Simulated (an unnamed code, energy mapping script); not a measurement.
# VCl2O monolayer: energy mapping under PBE+U (3.2 eV), part 3 of 3

Aim: the exchange couplings of VCl2O monolayer from the energies of a few collinear orders, and the ordering temperature that they give.

PBE with U = 3.2 eV on V d, ortho-atomic projectors; plane waves, U on orthogonalised atomic orbitals unless named otherwise, collinear spin, no spin–orbit coupling.

So far. Step 9 (Compensated +− start in cell C (8 atoms)): The run ends antiferromagnetic, 2.26 meV a magnetic atom above the parallel order of its cell. Step 10 (Parallel start in cell D (12 atoms)): The run ends ferromagnetic. For each magnetic atom its energy differs from the parallel run of the first cell by 0.51 meV, an error that one common reference would have brought in.

## (11) Order 8: uncompensated ++−, cell D of 12 atoms

This order reverses 0 of the 2 neighbours at 3.52 Å, 1.33 of the 2 neighbours at 3.64 Å and 2.67 of the 4 neighbours at 5.06 Å, counted for an average magnetic atom.

File input.yaml:

```yaml
crystal:
  lattice:
    - [10.92648, 0.0, 0.0]
    - [0.0, 3.517888, 0.0]
    - [0.0, 0.0, 18.329395]
  atoms:
    - { symbol: V, position: [0.166666667, 0.0, 0.5], spin: 2.0 }
    - { symbol: V, position: [0.5, 0.0, 0.5], spin: 2.0 }
    - { symbol: V, position: [0.833333333, 0.0, 0.5], spin: -2.0 }
    - { symbol: Cl, position: [0.166666667, 0.5, 0.409179] }
    - { symbol: Cl, position: [0.5, 0.5, 0.409179] }
    - { symbol: Cl, position: [0.833333333, 0.5, 0.409179] }
    - { symbol: Cl, position: [0.166666667, 0.5, 0.590821] }
    - { symbol: Cl, position: [0.5, 0.5, 0.590821] }
    - { symbol: Cl, position: [0.833333333, 0.5, 0.590821] }
    - { symbol: O, position: [0.0, 0.0, 0.5] }
    - { symbol: O, position: [0.333333333, 0.0, 0.5] }
    - { symbol: O, position: [0.666666667, 0.0, 0.5] }
magnetization:
  spin_polarized: true
kpoints:
  mp_grid: { grid: [3, 7, 1] }
hamiltonian:
  xc: pbe
  hubbard:
    sites:
      - { species: V, l: d, u_eff: 3.2 }
      - { site: 0, l: d, u_eff: 3.2, starting_ns: [{ spin: up, occupation_matrix: v1_major }, { spin: down, occupation_matrix: v1_minor }] }
      - { site: 1, l: d, u_eff: 3.2, starting_ns: [{ spin: up, occupation_matrix: v1_major }, { spin: down, occupation_matrix: v1_minor }] }
      - { site: 2, l: d, u_eff: 3.2, starting_ns: [{ spin: up, occupation_matrix: v1_minor }, { spin: down, occupation_matrix: v1_major }] }
    projectors: ortho-atomic
    occupation_matrices:
      v1_major:
        matrix:
          - [0.844, 0.0, 0.0, 0.265, 0.0]
          - [0.0, 0.284, 0.0, 0.0, 0.0]
          - [0.0, 0.0, 0.31, 0.0, 0.0]
          - [0.265, 0.0, 0.0, 0.523, 0.0]
          - [0.0, 0.0, 0.0, 0.0, 0.291]
      v1_minor:
        matrix:
          - [0.113, 0.0, 0.0, -0.11, 0.0]
          - [0.0, 0.189, 0.0, 0.0, 0.0]
          - [0.0, 0.0, 0.265, 0.0, 0.0]
          - [-0.11, 0.0, 0.0, 0.257, 0.0]
          - [0.0, 0.0, 0.0, 0.0, 0.192]
scf:
  occupations: { method: fermi_dirac, width: 0.05 }
output:
  eigenvalues: true
```

The run is started by

```console
> dft run input.yaml --threads 4 --pin off --max-ram 8192MiB --backend cpu --events-out ev --progress --plain --runs-dir out
```

Numbers of over 12 decimals in the logs are rounded to 6 here.

What it wrote:

```text
[...]
Crystal: 12 atoms, lattice volume = 704.548 Å³
Basis set: ecut = 420 eV, 13703 PW (Γ)
Bands: 65, of which v1, the nominal top of the filled ones, is band 50 counted from 1 (49 counted from 0)
Symmetry: 8 space group operations
[...]
k-points: 8 of 21
[...]
Starting moments: Σ|m| = 6 μB on 3 of 12 sites
[...]
k-point 1 ↑: bands = [... 46 lower, -4.3033, -4.2981, -4.2371, -4.1912, -2.4933, -2.1471, -1.0983, -1.0680, ... 11 higher]
  k-point 2 ↑: bands = [... 46 lower, -4.4469, -4.3664, -4.3479, -4.2450, -2.3952, -2.2942, -1.1285, -1.0711, ... 11 higher]
  k-point 7 ↓: bands = [... 46 lower, -4.2901, -4.1930, -4.0648, -2.0640, -1.8602, -1.1209, -1.0737, -0.6620, ... 11 higher]
Occupation matrices written to <dir>
[key lines of the parts left out:]
SCF converged after 19 iterations
Magnetization: 1.0000 μB (50.0000 up, 49.0000 down)
Free energy (F): -16920.168209 eV
Fermi energy:    -3.298498 eV
```

It took 29 s on 4 threads of Arm Neoverse V1, shared host; peak memory 1.8 GiB; 1.7 min of CPU time.

The run ends ferrimagnetic, 4.86 meV a magnetic atom above the parallel order of its cell.

## (12) Order 9: parallel, cell E of 12 atoms

A new cell needs its own zero of energy.

This run holds the same structure in another cell (a 10.926 → 5.064 Å, b 3.518 → 10.554 Å, γ 90.0 → 46.0°).

File input.yaml:

```yaml
crystal:
  lattice:
    - [3.64216, 3.517888, 0.0]
    - [0.0, 10.553664, 0.0]
    - [0.0, 0.0, 18.329395]
  atoms:
    - { symbol: V, position: [0.5, 0.833333333, 0.5], spin: 2.0 }
    - { symbol: V, position: [0.5, 0.166666667, 0.5], spin: 2.0 }
    - { symbol: V, position: [0.5, 0.5, 0.5], spin: 2.0 }
    - { symbol: Cl, position: [0.5, 0.0, 0.409179] }
    - { symbol: Cl, position: [0.5, 0.333333333, 0.409179] }
    - { symbol: Cl, position: [0.5, 0.666666667, 0.409179] }
    - { symbol: Cl, position: [0.5, 0.0, 0.590821] }
    - { symbol: Cl, position: [0.5, 0.333333333, 0.590821] }
    - { symbol: Cl, position: [0.5, 0.666666667, 0.590821] }
    - { symbol: O, position: [0.0, 0.0, 0.5] }
    - { symbol: O, position: [0.0, 0.333333333, 0.5] }
    - { symbol: O, position: [0.0, 0.666666667, 0.5] }
magnetization:
  spin_polarized: true
kpoints:
  mp_grid: { grid: [7, 4, 1] }
hamiltonian:
  xc: pbe
  hubbard:
    sites:
      - { species: V, l: d, u_eff: 3.2 }
      - { site: 0, l: d, u_eff: 3.2, starting_ns: [{ spin: up, occupation_matrix: v1_major }, { spin: down, occupation_matrix: v1_minor }] }
      - { site: 1, l: d, u_eff: 3.2, starting_ns: [{ spin: up, occupation_matrix: v1_major }, { spin: down, occupation_matrix: v1_minor }] }
      - { site: 2, l: d, u_eff: 3.2, starting_ns: [{ spin: up, occupation_matrix: v1_major }, { spin: down, occupation_matrix: v1_minor }] }
    projectors: ortho-atomic
    occupation_matrices:
      v1_major:
        matrix:
          - [0.844, 0.0, 0.0, 0.265, 0.0]
          - [0.0, 0.284, 0.0, 0.0, 0.0]
          - [0.0, 0.0, 0.31, 0.0, 0.0]
          - [0.265, 0.0, 0.0, 0.523, 0.0]
          - [0.0, 0.0, 0.0, 0.0, 0.291]
      v1_minor:
        matrix:
          - [0.113, 0.0, 0.0, -0.11, 0.0]
          - [0.0, 0.189, 0.0, 0.0, 0.0]
          - [0.0, 0.0, 0.265, 0.0, 0.0]
          - [-0.11, 0.0, 0.0, 0.257, 0.0]
          - [0.0, 0.0, 0.0, 0.0, 0.192]
scf:
  occupations: { method: fermi_dirac, width: 0.05 }
output:
  eigenvalues: true
```

What it wrote:

```text
[...]
Crystal: 12 atoms, lattice volume = 704.548 Å³
Basis set: ecut = 420 eV, 13795 PW (Γ)
Bands: 65, of which v1, the nominal top of the filled ones, is band 50 counted from 1 (49 counted from 0)
Symmetry: 12 space group operations
[...]
k-points: 15 of 28
[...]
Starting moments: Σ|m| = 6 μB on 3 of 12 sites
[...]
k-point 1 ↑: bands = [... 46 lower, -4.3472, -4.2641, -4.2499, -4.2238, -4.1251, -2.6134, -2.2305, -1.6045, ... 11 higher]
  k-point 2 ↑: bands = [... 46 lower, -4.3410, -4.1635, -4.1635, -4.0296, -4.0296, -2.1163, -2.1163, -2.0256, ... 11 higher]
  k-point 14 ↓: bands = [... 46 lower, -4.2103, -4.1519, -1.3127, -1.1809, -1.1207, -1.0806, -0.5565, -0.4588, ... 11 higher]
Occupation matrices written to <dir>
[key lines of the parts left out:]
SCF converged after 16 iterations
Magnetization: 3.0000 μB (51.0000 up, 48.0000 down)
Free energy (F): -16920.184332 eV
Fermi energy:    -3.408287 eV
```

It took 41 s on 4 threads; peak memory 2.3 GiB.

The run ends ferromagnetic. For each magnetic atom its energy differs from the parallel run of the first cell by 0.00 meV, an error that one common reference would have brought in.

## (13) Run 10 (uncompensated ++−; cell E, 12 atoms)

This order reverses 1.33 of the 2 neighbours at 3.52 Å, 1.33 of the 2 neighbours at 3.64 Å and 1.33 of the 4 neighbours at 5.06 Å, counted for an average magnetic atom.

input.yaml, as its differences from that of step 12:

```diff
@@ -8,3 +8,3 @@
     - { symbol: V, position: [0.5, 0.166666667, 0.5], spin: 2.0 }
-    - { symbol: V, position: [0.5, 0.5, 0.5], spin: 2.0 }
+    - { symbol: V, position: [0.5, 0.5, 0.5], spin: -2.0 }
     - { symbol: Cl, position: [0.5, 0.0, 0.409179] }
@@ -29,3 +29,3 @@
       - { site: 1, l: d, u_eff: 3.2, starting_ns: [{ spin: up, occupation_matrix: v1_major }, { spin: down, occupation_matrix: v1_minor }] }
-      - { site: 2, l: d, u_eff: 3.2, starting_ns: [{ spin: up, occupation_matrix: v1_major }, { spin: down, occupation_matrix: v1_minor }] }
+      - { site: 2, l: d, u_eff: 3.2, starting_ns: [{ spin: up, occupation_matrix: v1_minor }, { spin: down, occupation_matrix: v1_major }] }
     projectors: ortho-atomic
```

What it wrote:

```text
[...]
Crystal: 12 atoms, lattice volume = 704.548 Å³
Basis set: ecut = 420 eV, 13795 PW (Γ)
Bands: 65, of which v1, the nominal top of the filled ones, is band 50 counted from 1 (49 counted from 0)
Symmetry: 4 space group operations
[...]
k-points: 15 of 28
[...]
Starting moments: Σ|m| = 6 μB on 3 of 12 sites
[...]
k-point 1 ↑: bands = [... 46 lower, -4.3054, -4.2915, -4.2812, -4.1759, -2.3976, -2.0515, -1.3875, -1.3144, ... 11 higher]
  k-point 2 ↑: bands = [... 46 lower, -4.2843, -4.2050, -4.0875, -4.0549, -2.1250, -2.0192, -1.6651, -1.5589, ... 11 higher]
  k-point 14 ↓: bands = [... 46 lower, -4.2366, -4.1737, -4.0982, -1.9085, -1.8630, -1.2166, -1.1980, -0.8327, ... 11 higher]
Occupation matrices written to <dir>
[key lines of the parts left out:]
SCF converged after 21 iterations
Magnetization: 1.0000 μB (50.0000 up, 49.0000 down)
Free energy (F): -16920.169661 eV
Fermi energy:    -3.291687 eV
```

The job ended after 50 s (4 threads; peak memory 2.3 GiB; 3.2 min of CPU time).

The run ends ferrimagnetic, 4.89 meV a magnetic atom above the parallel order of its cell.

## (14) From energies to couplings

Each energy difference is a sum of couplings weighted by the pairs that the order reverses. A few near shells are fitted to the differences by least squares. Energies are those extrapolated to zero occupation width, not the free energies F.

Energies from the parallel order of the same cell:

| order | atoms | energy (meV a magnetic atom) | moments (μB) | moments kept as typed | opposed neighbours at 3.52, 3.64, 5.06 Å |
| --- | --- | --- | --- | --- | --- |
| parallel in cell A | 8 | 0.00 | 0.87 | yes | 0, 0, 0 |
| compensated +− in cell A | 8 | 7.12 | 0.82 | yes | 2, 2, 0 |
| parallel in cell B | 8 | 0.00 | 0.87 | yes | 0, 0, 0 |
| compensated +− in cell B | 8 | 6.55 | 0.84 | yes | 0, 2, 4 |
| parallel in cell C | 8 | 0.00 | 0.87 | yes | 0, 0, 0 |
| compensated +− in cell C | 8 | 2.26 | 0.85 | yes | 2, 0, 4 |
| parallel in cell D | 12 | 0.00 | 0.87 | yes | 0, 0, 0 |
| uncompensated ++− in cell D | 12 | 4.86 | 0.83 to 0.85 | yes | 0, 1.33, 2.67 |
| parallel in cell E | 12 | 0.00 | 0.87 | yes | 0, 0, 0 |
| uncompensated ++− in cell E | 12 | 4.89 | 0.82 to 0.84 | yes | 1.33, 1.33, 1.33 |

The Heisenberg fit (each pair counts twice, positive J is ferromagnetic):

| pair | distance (Å) | neighbours | J (meV) |
| --- | --- | --- | --- |
| V–V | 3.52 | 2 | 0.325 |
| V–V | 3.64 | 2 | 1.46 |
| V–V | 5.06 | 4 | 0.120 |
| V–V | 7.04 | 2 | -0.0666 |

These orders cannot tell some unfitted shells from fitted ones: the value at 3.64 Å holds J(3.64) + 2 J(7.92) and the value at 7.04 Å holds J(7.04) − J(7.92); other unfitted shells add to the values wholly or in part.

Adding the shell at 7.28 Å gives 0.35, 1.4, 0.11, -0.24 and 0.18 meV, an exact solve that tests nothing.

## (15) Outcome

| Quantity | Value |
| --- | --- |
| lowest order tried | parallel |
| largest fitted value (a combination of shells), V–V at 3.64 Å | 1.46 meV |

In words: Of the orders tried, VCl2O monolayer prefers parallel moments under PBE+U (3.2 eV). The largest fitted value is 1.5 meV, at 3.64 Å. It is a combination of shells that these orders cannot split, so neither its size nor its sign can be laid on that pair alone. The orders also reverse pairs at 7.28, 7.92 and 8.09 Å, which are not fitted, so the fitted values hold their part too. With 5 differences for 4 couplings the fit misses by 0.34 meV at most, a small part of the spread. In the fitted orders moments change by up to 6.0 % against the parallel run of the same cell, so the mapping is rough.

[Logs and program files are shortened in this print: banners, set-up blocks, solver, clock and traceback lines can be left out without a mark of their own.]

[Logs are printed without paths, hosts, clocks, repeated set-up lines and the standing remarks that a program may print on its own settings, such as how far it seeks lower states.]

[Hosts, paths, dates, database ids (printed as entryN), source tags and the programs' standing remarks are cut or masked in the printed files.]

[Where a cell is said to come from a database of computed structures, the database is the Materials Project.]
